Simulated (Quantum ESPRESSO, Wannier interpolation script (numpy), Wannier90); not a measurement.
# MnAu: intrinsic Hall effects, part 2 of 3

How large a transverse current does the Berry curvature of MnAu drive, and how does it follow the filling?

Quantum ESPRESSO and Wannier90; PBE, plane waves, spinors with spin–orbit coupling; Wannier interpolation.

So far. Step 2 (The state with spin–orbit coupling): The run ends ferromagnetic, in the typed pattern.

## (7) Check of the interpolation

Level of this step: PBE plane-wave DFT on spinors with spin-orbit coupling, PseudoDojo norm-conserving fully relativistic potentials; Wannier interpolation (Wannier90).

Before any sum the model is held against the path.

File w.win:

```
(the same file with)
geninterp = true
```

The run is started by

```sh
$ OMP_NUM_THREADS=1 postw90.x w > geninterp.out
```

The log of the run:

```text
[excerpt: banners, tables of k-points and intermediate centres left out]
                                    SYSTEM
                                    ------
                              Lattice Vectors (Ang)
                    a_1     3.188725   0.000000   0.000000
                    a_2     0.000000   3.188725   0.000000
                    a_3     0.000000   0.000000   3.309863
                   Unit Cell Volume:      33.65458  (Ang^3)
                        Reciprocal-Space Vectors (Ang^-1)
                    b_1     1.970438   0.000000   0.000000
                    b_2     0.000000   1.970438   0.000000
                    b_3     0.000000   0.000000   1.898322
 *----------------------------------------------------------------------------*
 |   Site       Fractional Coordinate          Cartesian Coordinate (Ang)     |
 +----------------------------------------------------------------------------+
 | mn   1   0.50000   0.50000   0.50000   |    1.59436   1.59436   1.65493    |
 | au   1   0.00000   0.00000   0.00000   |    0.00000   0.00000   0.00000    |
 *----------------------------------------------------------------------------*
 *-------------------------------- POSTW90 -----------------------------------*
 |  Number of Wannier Functions               :                36             |
 |  Number of electrons per state             :                 1             |
 |  Scissor shift applied to conduction bands :             0.000             |
 |  Number of valence bands                   :       not defined             |
 |  Fermi energy (eV)                         :             0.000             |
 |  Output verbosity (1=low, 5=high)          :                 1             |
 |  Timing Level (1=low, 5=high)              :                 1             |
[... cut ...]
 *----------------------------------------------------------------------------*
 *----------------------------------------------------------------------------*
 *------------------------Generic Band Interpolation--------------------------*
 |  Compute Properties at given k-points      :                 T             |
 |  Calculate band gradients                  :                 F             |
 |  Write data into a single file             :                 T             |
 *----------------------------------------------------------------------------*
 *---------------------------------- K-MESH ----------------------------------*
 +----------------------------------------------------------------------------+
 |                    Distance to Nearest-Neighbour Shells                    |
 |                    ------------------------------------                    |
 |          Shell             Distance (Ang^-1)          Multiplicity         |
 |          -----             -----------------          ------------         |
 +----------------------------------------------------------------------------+
 | The b-vectors are chosen automatically                                     |
 | The following shells are used:                       1,  2                 |
 +----------------------------------------------------------------------------+
 |                        Shell   # Nearest-Neighbours                        |
 |                        -----   --------------------                        |
 |                          1               2                                 |
 |                          2               4                                 |
 +----------------------------------------------------------------------------+
 | Completeness relation is fully satisfied [Eq. (B1), PRB 56, 12847 (1997)]  |
 +----------------------------------------------------------------------------+
 |                  b_k Vectors (Ang^-1) and Weights (Ang^2)                  |
 |                  ----------------------------------------                  |
 |            No.         b_k(x)      b_k(y)      b_k(z)        w_b           |
 |            ---        --------------------------------     --------        |
 +----------------------------------------------------------------------------+
 |                           b_k Directions (Ang^-1)                          |
 |                           -----------------------                          |
 |            No.           x           y           z                         |
 |            ---        --------------------------------                     |
 +----------------------------------------------------------------------------+
 Reading restart information from file w.chk :
 written on   at 22:34:09 ... done
 *---------------------------------------------------------------------------*
 |                      Generic Band Interpolation routines                  |
 *---------------------------------------------------------------------------*
 |                                All done.                                  |
 *---------------------------------------------------------------------------*
 *===========================================================================*
 *===========================================================================*
 All done: postw90 exiting
```

Wannier model against the run's bands. Electronic bands along the path, in eV, zero at the Fermi level; # counts the bands kept:

```
  point    #14    #15    #16    #17    #18   #19   #20   #21
      Γ  -1.63  -1.55   0.89   1.04   1.87  1.92  1.97  5.84
halfway  -2.29  -1.94   0.56   0.70   1.05  1.19  1.71  2.13
      X  -2.39  -1.92  -1.83  -1.40   0.17  0.52  0.73  1.49
halfway  -1.87  -1.86  -1.43  -1.11   0.79  0.87  1.31  1.72
      M  -1.09  -1.04  -1.04  -0.26  -0.26  1.44  1.93  1.94
halfway  -2.46  -1.52   0.41   0.77   0.93  1.05  1.90  3.19
      Γ  -1.63  -1.55   0.89   1.04   1.87  1.92  1.97  5.84
halfway  -2.22  -1.96   0.44   0.51   1.13  1.22  1.45  1.75
      Z  -2.35  -2.33  -2.27  -1.67   0.10  0.75  0.75  1.57
halfway  -1.88  -1.75  -1.70  -1.34   0.71  0.78  1.43  1.75
      R  -1.34  -1.24  -1.07  -0.70  -0.35  1.20  1.87  1.97
```

The same for DFT:

| point | #14 | #15 | #16 | #17 | #18 | #19 | #20 | #21 |
| --- | --- | --- | --- | --- | --- | --- | --- | --- |
| Γ | -1.63 | -1.55 | 0.89 | 1.04 | 1.87 | 1.92 | 1.97 | 4.97 |
| X | -2.39 | -1.92 | -1.83 | -1.40 | 0.17 | 0.52 | 0.73 | 1.49 |
| M | -1.09 | -1.04 | -1.04 | -0.26 | -0.26 | 1.44 | 1.93 | 1.94 |
| Γ | -1.63 | -1.55 | 0.89 | 1.04 | 1.87 | 1.92 | 1.97 | 4.97 |
| Z | -2.35 | -2.33 | -2.27 | -1.67 | 0.10 | 0.75 | 0.75 | 1.57 |
| R | -1.34 | -1.24 | -1.07 | -0.70 | -0.35 | 1.20 | 1.87 | 1.97 |

This step gave:

```
miss along the path near the Fermi energy, r.m.s.  : 0.0149 eV
miss along the path near the Fermi energy, largest : 0.0839 eV
```

## (8) Hall conductivity by postw90

postw90 sums the same curvature point by point at zero temperature, here on a coarse mesh as a check of size and sign.

File w.win:

```
(the same file with)
berry = true
berry_task = ahc
berry_kmesh = 16 16 16
berry_curv_adpt_kmesh = 5
berry_curv_adpt_kmesh_thresh = 50
fermi_energy_min = 16.1031
fermi_energy_max = 18.1031
fermi_energy_step = 0.1
```

The run is started by

```sh
$ OMP_NUM_THREADS=1 mpirun -n 4 postw90.x w > ahc.out
```

The log of the run:

```text
[excerpt: banners, tables of k-points and intermediate centres left out]
                                    SYSTEM
                                    ------
                              Lattice Vectors (Ang)
                    a_1     3.188725   0.000000   0.000000
                    a_2     0.000000   3.188725   0.000000
                    a_3     0.000000   0.000000   3.309863
                   Unit Cell Volume:      33.65458  (Ang^3)
                        Reciprocal-Space Vectors (Ang^-1)
                    b_1     1.970438   0.000000   0.000000
                    b_2     0.000000   1.970438   0.000000
                    b_3     0.000000   0.000000   1.898322
 *----------------------------------------------------------------------------*
 |   Site       Fractional Coordinate          Cartesian Coordinate (Ang)     |
 +----------------------------------------------------------------------------+
 | mn   1   0.50000   0.50000   0.50000   |    1.59436   1.59436   1.65493    |
 | au   1   0.00000   0.00000   0.00000   |    0.00000   0.00000   0.00000    |
 *----------------------------------------------------------------------------*
 *-------------------------------- POSTW90 -----------------------------------*
 |  Number of Wannier Functions               :                36             |
 |  Number of electrons per state             :                 1             |
 |  Scissor shift applied to conduction bands :             0.000             |
 |  Number of valence bands                   :       not defined             |
 |  Fermi energy     :      21 steps from   16.103 to   18.103 eV             |
 |  Output verbosity (1=low, 5=high)          :                 1             |
 |  Timing Level (1=low, 5=high)              :                 1             |
[... cut ...]
 ==========  -402.1374    -0.0000     0.0000
 Fermi energy (ev):   17.1031
  Points triggering refinement:   28( 0.68%)
 AHC (S/cm)       x          y          z
 ==========  -295.9302    -0.0000     0.0000
 Fermi energy (ev):   17.2031
  Points triggering refinement:   12( 0.29%)
 AHC (S/cm)       x          y          z
 ==========  -175.5063    -0.0000     0.0000
 Fermi energy (ev):   17.3031
  Points triggering refinement:   12( 0.29%)
 AHC (S/cm)       x          y          z
 ==========    -8.4507    -0.0000     0.0000
 Fermi energy (ev):   17.4031
  Points triggering refinement:   18( 0.44%)
 AHC (S/cm)       x          y          z
 ==========  -182.4649     0.1494     0.0000
 Fermi energy (ev):   17.5031
  Points triggering refinement:   38( 0.93%)
 AHC (S/cm)       x          y          z
 ==========  -130.2297     0.1631     0.0000
 Fermi energy (ev):   17.6031
  Points triggering refinement:    8( 0.20%)
 AHC (S/cm)       x          y          z
 ==========  -187.2765    -0.0000     0.0000
 Fermi energy (ev):   17.7031
  Points triggering refinement:    8( 0.20%)
 AHC (S/cm)       x          y          z
 ==========  -173.0182    -0.0000    -0.0000
 Fermi energy (ev):   17.8031
  Points triggering refinement:   32( 0.78%)
 AHC (S/cm)       x          y          z
 ==========  -161.0086     0.0000    -0.0000
 Fermi energy (ev):   17.9031
  Points triggering refinement:   18( 0.44%)
 AHC (S/cm)       x          y          z
 ==========  -382.9433     0.0000    -0.0000
 Fermi energy (ev):   18.0031
  Points triggering refinement:   20( 0.49%)
 AHC (S/cm)       x          y          z
 ==========  -246.0771     0.0000    -0.1067
 Fermi energy (ev):   18.1031
  Points triggering refinement:   24( 0.59%)
 AHC (S/cm)       x          y          z
 ==========     3.9451     0.0000    -0.1115
 *===========================================================================*
 *===========================================================================*
 All done: postw90 exiting
```

T = 0 K, mesh [16, 16, 16]. The anomalous Hall conductivity, yz by shift of the Fermi energy, zero at the Fermi energy typed for the model:

```
shift of the Fermi energy (eV)  anomalous Hall conductivity, yz (S/cm)
                        -1.000                                     254
                        -0.900                                    84.6
                        -0.800                                   -71.2
                        -0.700                                    -205
                        -0.600                                    -357
                        -0.500                                    -301
                        -0.400                                    -361
                        -0.300                                    -489
                        -0.200                                    -402
                        -0.100                                    -402
                         0.000                                    -296
                         0.100                                    -176
                         0.200                                    -8.5
                         0.300                                    -182
                         0.400                                    -130
                         0.500                                    -187
                         0.600                                    -173
                         0.700                                    -161
                         0.800                                    -383
                         0.900                                    -246
                         1.000                                     3.9
```

The scan is centred on the Fermi energy typed for the model. At zero temperature and on this coarse mesh it is a rough check: at zero shift it gives (-296, 0, 0) S/cm, and the dense sum at 300 K, made further on, gives (-223, 0, 0) at a Fermi energy moved by +20 meV.

[end of part 2 of 3]

[Logs and program files are shortened in this print: banners, set-up blocks, solver, clock and traceback lines can be left out without a mark of their own.]

[Logs are printed without paths, hosts, clocks, repeated set-up lines and the standing remarks that a program may print on its own settings, such as how far it seeks lower states.]

[Hosts, paths, dates, database ids (printed as entryN), source tags and the programs' standing remarks are cut or masked in the printed files.]

[Where a cell is said to come from a database of computed structures, the database is the Materials Project.]

[Lattice constants of own cells that a recipe calls measured were typed without a cited source.]

[This study's Quantum ESPRESSO runs used version 7.5.]
